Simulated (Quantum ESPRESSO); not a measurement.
**Collinear magnetic orders of Li2CuO2 with Quantum ESPRESSO**

A self-consistent run ends on one state, which hangs on the start. Several orders of Li2CuO2 are started in Quantum ESPRESSO and their energies compared.

Calculated with Quantum ESPRESSO 7.5; LDA; plane waves with GBRV 1.5 LDA potentials, no spin-orbit coupling.

**Measured values to reproduce.**

“Oxygen Moment Formation and Canting in Li2CuO2” (2003, arxiv:cond-mat/0308209) quotes from earlier work for Li2CuO2, orthorhombic Immm (polycrystalline, earlier study, 1.5 K): moment (ordered moment attributed solely to Cu) 0.96 ± 0.04 μB [earlier literature powder value; whole moment attributed to Cu, oxygen moment neglected].

### 1. The starting structure

The structure is orthorhombic, space group Immm (No. 71). The conventional cell has a = 2.860 Å, b = 3.654 Å, c = 9.377 Å, α = 90.00°, β = 90.00°, γ = 90.00°. Li has 4 O at 1.94 to 1.97 Å nearest. Cu has 4 O at 1.96 Å nearest. Nearest to O lie 4 Li at 1.94 to 1.97 Å and 2 Cu at 1.96 Å. Farther neighbours and most contacts between anions are not listed.

The cell comes from the Crystallography Open Database.

### 2. Run 1, typed as ferro +

The signs are those of the starting moments on the seeded atoms, the atoms that are given a moment.

Contents of pw.in:

```
&CONTROL
  calculation = 'scf'
  prefix = 'pwscf'
  outdir = './tmp'
  pseudo_dir = './pseudo'
  disk_io = 'nowf'
/
&SYSTEM
  ibrav = 0
  celldm(1) = 8
  nat = 5
  ntyp = 3
  ecutwfc = 40
  ecutrho = 280
  nbnd = 28
  occupations = 'smearing'
  smearing = 'fd'
  degauss = 0.00367493
  nspin = 2
  starting_magnetization(1) = 0
  starting_magnetization(2) = 0.0526
  starting_magnetization(3) = 0
/
&ELECTRONS
  conv_thr = 1d-08
  electron_maxstep = 150
  mixing_beta = 0.3
/
ATOMIC_SPECIES
Li      6.9400 li_lda_v1.4.uspp.F.UPF
Cu     63.5460 cu_lda_v1.2.uspp.F.UPF
O      15.9990 o_lda_v1.2.uspp.F.UPF
CELL_PARAMETERS alat
  -0.3378145285111    0.4316217144163    1.1075448600666
   0.3378145285111   -0.4316217144163    1.1075448600666
   0.3378145285111    0.4316217144163   -1.1075448600666
ATOMIC_POSITIONS crystal
Li      0.7869000000    0.2869000000    0.5000000000
Li      0.2131000000    0.7131000000    0.5000000000
Cu      0.5000000000    0.0000000000    0.5000000000
O       0.3577000000    0.3577000000    0.0000000000
O       0.6423000000    0.6423000000    0.0000000000
K_POINTS automatic
8 8 8 0 0 0
```

The run is started by

```
$ OMP_NUM_THREADS=1 mpirun -n 4 pw.x -nk 4 -in pw.in > pw.out
```

What it wrote:

```text
Program PWSCF v.7.5 starts

     Message from routine setup:
     using ibrav=0 with symmetry is DISCOURAGED, use correct ibrav instead

     K-points division:     npool     =       4
     Subspace diagonalization in iterative solution of the eigenvalue problem:

     G-vector sticks info
     --------------------
     sticks:   dense  smooth     PW     G-vecs:    dense   smooth      PW
     Sum        1741     983    377                26175    11265    2693

     Using Slab Decomposition

     bravais-lattice index     =            0
     lattice parameter (alat)  =       8.0000  a.u.
     unit-cell volume          =     330.7295 (a.u.)^3
     number of atoms/cell      =            5
     number of atomic types    =            3
     number of electrons       =        37.00
     number of Kohn-Sham states=           28
     kinetic-energy cutoff     =      40.0000  Ry
     charge density cutoff     =     280.0000  Ry
     scf convergence threshold =      1.0E-08
     mixing beta               =       0.3000
     number of iterations used =            8  plain     mixing
     Exchange-correlation= SLA  PZ   NOGX NOGC
                           (   1   1   0   0   0   0   0)

     celldm(1)=   8.000000  celldm(2)=   0.000000  celldm(3)=   0.000000
     celldm(4)=   0.000000  celldm(5)=   0.000000  celldm(6)=   0.000000

     crystal axes: (cart. coord. in units of alat)
               a(1) = (  -0.337815   0.431622   1.107545 )
               a(2) = (   0.337815  -0.431622   1.107545 )
               a(3) = (   0.337815   0.431622  -1.107545 )

     reciprocal axes: (cart. coord. in units 2 pi/alat)
               b(1) = ( -0.000000  1.158422  0.451449 )
               b(2) = (  1.480102 -0.000000  0.451449 )
               b(3) = (  1.480102  1.158422  0.000000 )

     PseudoPot. # 1 for Li read from file:
     li_lda_v1.4.uspp.F.UPF
     Pseudo is Ultrasoft, Zval =  3.0
     Generated by new atomic code, or converted to UPF format
     Using radial grid of  751 points,  5 beta functions with:
                l(1) =   0
                l(2) =   0
                l(3) =   0
                l(4) =   1
                l(5) =   1
     Q(r) pseudized with 10 coefficients,  rinner =    1.150   1.150   1.150

     PseudoPot. # 2 for Cu read from file:
     cu_lda_v1.2.uspp.F.UPF
     Pseudo is Ultrasoft + core correction, Zval = 19.0
     Generated by new atomic code, or converted to UPF format
     Using radial grid of  867 points,  6 beta functions with:
                l(1) =   0
                l(2) =   0
                l(3) =   1
                l(4) =   1
                l(5) =   2
                l(6) =   2
     Q(r) pseudized with  8 coefficients,  rinner =    1.150   1.150   1.150
                                                       1.150   1.150

     PseudoPot. # 3 for O  read from file:
     o_lda_v1.2.uspp.F.UPF
     Pseudo is Ultrasoft + core correction, Zval =  6.0
     Generated by new atomic code, or converted to UPF format
     Using radial grid of  737 points,  5 beta functions with:
                l(1) =   0
                l(2) =   0
                l(3) =   1
                l(4) =   1
                l(5) =   2
     Q(r) pseudized with  8 coefficients,  rinner =    0.900   0.900   0.900
                                                       0.900   0.900

     atomic species   valence    mass     pseudopotential
     Li                3.00     6.94000     Li( 1.00)
     Cu               19.00    63.54600     Cu( 1.00)
     O                 6.00    15.99900     O ( 1.00)

     Starting magnetic structure
     atomic species   magnetization
     Li              0.000
     Cu              0.053
     O               0.000

      8 Sym. Ops., with inversion, found

   Cartesian axes

     site n.     atom                  positions (alat units)
         1        Li     tau(   1) = (  -0.0000000   0.4316217   0.6355092  )
         2        Li     tau(   2) = (   0.3378145   0.0000000   0.4720356  )
         3        Cu     tau(   3) = (   0.0000000   0.4316217   0.0000000  )
         4        O      tau(   4) = (   0.0000000  -0.0000000   0.7923376  )
         5        O      tau(   5) = (  -0.0000000  -0.0000000   1.4227521  )

     number of k points=    95  Fermi-Dirac smearing, width (Ry)=  0.0037
                       cart. coord. in units 2pi/alat
        k(    1) = (   0.0000000   0.0000000   0.0000000), wk =   0.0019531
        k(    2) = (   0.1850128   0.1448027   0.0000000), wk =   0.0078125
        k(    3) = (   0.3700255   0.2896054   0.0000000), wk =   0.0078125
        k(    4) = (   0.5550383   0.4344082   0.0000000), wk =   0.0078125
        k(    5) = (  -0.7400511  -0.5792109   0.0000000), wk =   0.0039062
        [... 90 further k-points ...]

     Dense  grid:    26175 G-vectors     FFT dimensions: (  54,  54,  54)

     Smooth grid:    11265 G-vectors     FFT dimensions: (  40,  40,  40)

     Check: negative core charge=   -0.000003
     Generating pointlists ...
     new r_m :   0.1894 (alat units)  1.5155 (a.u.) for type    1
     new r_m :   0.1906 (alat units)  1.5247 (a.u.) for type    2
     new r_m :   0.1894 (alat units)  1.5155 (a.u.) for type    3

     Initial potential from superposition of free atoms

     starting charge      35.0985, renormalised to      37.0000
     Starting wfcs are   31 randomized atomic wfcs

     Self-consistent Calculation

     iteration #  1     ecut=    40.00 Ry     beta= 0.30
     Davidson diagonalization with overlap
     ethr =  1.00E-02,  avg # of iterations =  4.0

     total energy              =    -486.37413080 Ry
     estimated scf accuracy    <      26.05191060 Ry

     total magnetization       =     1.21 Bohr mag/cell
     absolute magnetization    =     1.28 Bohr mag/cell

     iteration #  2     ecut=    40.00 Ry     beta= 0.30
     Davidson diagonalization with overlap
     ethr =  1.00E-02,  avg # of iterations =  3.0

     total energy              =    -496.99394415 Ry
     estimated scf accuracy    <      12.97414411 Ry

     total magnetization       =     0.07 Bohr mag/cell
     absolute magnetization    =     0.08 Bohr mag/cell

     iteration #  3     ecut=    40.00 Ry     beta= 0.30
     Davidson diagonalization with overlap
     ethr =  1.00E-02,  avg # of iterations =  2.0

     total energy              =    -497.04468822 Ry
     estimated scf accuracy    <       3.22178195 Ry

     total magnetization       =     0.15 Bohr mag/cell
     absolute magnetization    =     0.17 Bohr mag/cell

     [... further iterations left out ...]

     iteration # 17     ecut=    40.00 Ry     beta= 0.30
     Davidson diagonalization with overlap
     ethr =  5.04E-09,  avg # of iterations =  2.0

     total energy              =    -496.94418812 Ry
     estimated scf accuracy    <       0.00000021 Ry

     total magnetization       =     0.87 Bohr mag/cell
     absolute magnetization    =     0.95 Bohr mag/cell

     iteration # 18     ecut=    40.00 Ry     beta= 0.30
     Davidson diagonalization with overlap
     ethr =  5.77E-10,  avg # of iterations =  2.9

     total energy              =    -496.94418819 Ry
     estimated scf accuracy    <       0.00000009 Ry

     total magnetization       =     0.87 Bohr mag/cell
     absolute magnetization    =     0.96 Bohr mag/cell

     iteration # 19     ecut=    40.00 Ry     beta= 0.30
     Davidson diagonalization with overlap
     ethr =  2.44E-10,  avg # of iterations =  1.3

     total energy              =    -496.94418819 Ry
     estimated scf accuracy    <       0.00000001 Ry

     total magnetization       =     0.87 Bohr mag/cell
     absolute magnetization    =     0.96 Bohr mag/cell

     iteration # 20     ecut=    40.00 Ry     beta= 0.30
     Davidson diagonalization with overlap
     ethr =  3.92E-11,  avg # of iterations =  2.3

     Magnetic moment per site  (integrated on atomic sphere of radius R)
     atom   1 (R=0.189)  charge=  2.1758  magn=  0.0044
     atom   2 (R=0.189)  charge=  2.1758  magn=  0.0044
     atom   3 (R=0.191)  charge= 16.4344  magn=  0.5003
     atom   4 (R=0.189)  charge=  5.3225  magn=  0.1707
     atom   5 (R=0.189)  charge=  5.3225  magn=  0.1707

     End of self-consistent calculation

     Number of k-points >= 100: set verbosity='high' to print the bands.

     the Fermi energy is     6.6264 ev

!    total energy              =    -496.94418819 Ry
     estimated scf accuracy    <          2.8E-10 Ry
     smearing contrib. (-TS)   =      -0.00056904 Ry
     internal energy E=F+TS    =    -496.94361915 Ry

     The total energy is F=E-TS. E is the sum of the following terms:
     one-electron contribution =    -426.96187156 Ry
     hartree contribution      =     225.62726825 Ry
     xc contribution           =     -59.16834680 Ry
     ewald contribution        =    -236.44066904 Ry

     total magnetization       =     0.87 Bohr mag/cell
     absolute magnetization    =     0.96 Bohr mag/cell

     convergence has been achieved in  20 iterations

=------------------------------------------------------------------------------=
   JOB DONE.
=------------------------------------------------------------------------------=
```

Elapsed: 89 s, on 4 MPI ranks of Arm Neoverse V2, shared host; peak memory 0.52 GiB; 5.9 min of CPU time.

Spin moment in the atom's sphere by atom:

```
atom  spin moment in the atom's sphere (μB)
 Li1                                  0.004
 Li2                                  0.004
 Cu3                                  0.500
  O4                                  0.171
  O5                                  0.171
```

This step gave:

| Quantity | Value |
| --- | --- |
| smearing term TS | 0.007742 eV |
| magnetization | 0.868 μB |
| absolute magnetization | 0.955 μB |
| final state | ferromagnetic |

Spin density in the ac plane of the conventional cell at fractional y = 0.000, with atoms of Li and Cu and O within 0.2 Å of it.

Values in e/Å³, 24 rows by 14 columns, each cell a mean:
```
0.0 0.0 0.0 0.0 0.0 0.0 0.0 0.0 0.0 0.0 0.0 0.0 0.0 0.0
0.0 0.0 0.0 0.0 0.0 0.0 0.0 0.0 0.0 0.0 0.0 0.0 0.0 0.0
0.0 0.0 0.0 0.0 0.0 0.0 0.0 0.0 0.0 0.0 0.0 0.0 0.0 0.0
0.0 0.0 0.0 0.0 0.0 0.0 0.0 0.0 0.0 0.0 0.0 0.0 0.0 0.0
0.0 0.0 0.0 0.0 0.0 0.0 0.0 0.0 0.0 0.0 0.0 0.0 0.0 0.0
0.0 0.0 0.0 0.0 0.0 0.0 0.0 0.0 0.0 0.0 0.0 0.0 0.0 0.0
0.0 0.0 0.0 0.0 0.0 0.0 0.0 0.0 0.0 0.0 0.0 0.0 0.0 0.0
0.2 0.2 0.1 0.0 0.0 0.0 0.0 0.0 0.0 0.0 0.0 0.1 0.1 0.2
0.4 0.4 0.2 0.1 0.0 0.0 0.0 0.0 0.0 0.0 0.0 0.1 0.2 0.4
0.3 0.2 0.1 0.0 0.0 0.0 0.0 0.0 0.0 0.0 0.0 0.0 0.1 0.2
0.0 0.0 0.0 0.0 0.1 0.4 0.5 0.2 0.5 0.3 0.1 0.0 0.0 0.0
0.0 0.0 0.0 0.0 0.1 0.8 2.2 2.5 1.9 0.5 0.1 0.0 0.0 0.0
0.0 0.0 0.0 0.0 0.2 0.8 1.6 1.4 1.5 0.6 0.1 0.0 0.0 0.0
0.1 0.1 0.0 0.0 0.0 0.1 0.1 0.0 0.1 0.1 0.0 0.0 0.0 0.1
0.4 0.3 0.1 0.0 0.0 0.0 0.0 0.0 0.0 0.0 0.0 0.1 0.2 0.3
0.3 0.3 0.2 0.1 0.0 0.0 0.0 0.0 0.0 0.0 0.0 0.1 0.2 0.3
0.1 0.1 0.1 0.0 0.0 0.0 0.0 0.0 0.0 0.0 0.0 0.0 0.1 0.1
0.0 0.0 0.0 0.0 0.0 0.0 0.0 0.0 0.0 0.0 0.0 0.0 0.0 0.0
0.0 0.0 0.0 0.0 0.0 0.0 0.0 0.0 0.0 0.0 0.0 0.0 0.0 0.0
0.0 0.0 0.0 0.0 0.0 0.0 0.0 0.0 0.0 0.0 0.0 0.0 0.0 0.0
0.0 0.0 0.0 0.0 0.0 0.0 0.0 0.0 0.0 0.0 0.0 0.0 0.0 0.0
0.0 0.0 0.0 0.0 0.0 0.0 0.0 0.0 0.0 0.0 0.0 0.0 0.0 0.0
0.0 0.0 0.0 0.0 0.0 0.0 0.0 0.0 0.0 0.0 0.0 0.0 0.0 0.0
0.0 0.0 0.0 0.0 0.0 0.0 0.0 0.0 0.0 0.0 0.0 0.0 0.0 0.0
```
Columns run along a (2.9 Å), rows up along c (9.4 Å), edges of the conventional cell, whose origin can differ from the input's. Atoms in or near the plane, at fractional coordinates: Li at (0.50, 0.79), Li at (0.50, 0.21), Cu at (0.50, 0.50), O at (0.00, 0.36), O at (0.00, 0.64).

Valence density in the ac plane of the conventional cell at fractional y = 0.000, with atoms of Li and Cu and O within 0.2 Å of it. It is the smooth field of the valence electrons, not physical close to the nuclei.

Ten steps, logarithmic in the rise over the least value, from '0' (0 e/Å³) to '9' (61 e/Å³), each cell a mean:
```
00000000000000
00000000000000
00000000000000
00000011100000
00000256520000
00000245420000
22110000000112
44321000001234
55421000001345
43321111111233
11112456532111
00014799863100
00113688753110
22211233321122
44321100011234
55421000001345
33210000001123
11100122100011
00000356520000
00000134310000
00000000000000
00000000000000
00000000000000
00000000000000
```
Columns run along a (2.9 Å), rows up along c (9.4 Å), edges of the conventional cell, whose origin can differ from the input's. Atoms in or near the plane, at fractional coordinates: Li at (0.50, 0.79), Li at (0.50, 0.21), Cu at (0.50, 0.50), O at (0.00, 0.36), O at (0.00, 0.64).

(Continued in part 2 of 2.)

[Logs and program files are shortened in this print: banners, set-up blocks, solver, clock and traceback lines can be left out without a mark of their own.]

[Logs are printed without paths, hosts, clocks, repeated set-up lines and the standing remarks that a program may print on its own settings, such as how far it seeks lower states.]

[Hosts, paths, dates, database ids (printed as entryN), source tags and the programs' standing remarks are cut or masked in the printed files.]

[Where a cell is said to come from a database of computed structures, the database is the Materials Project.]
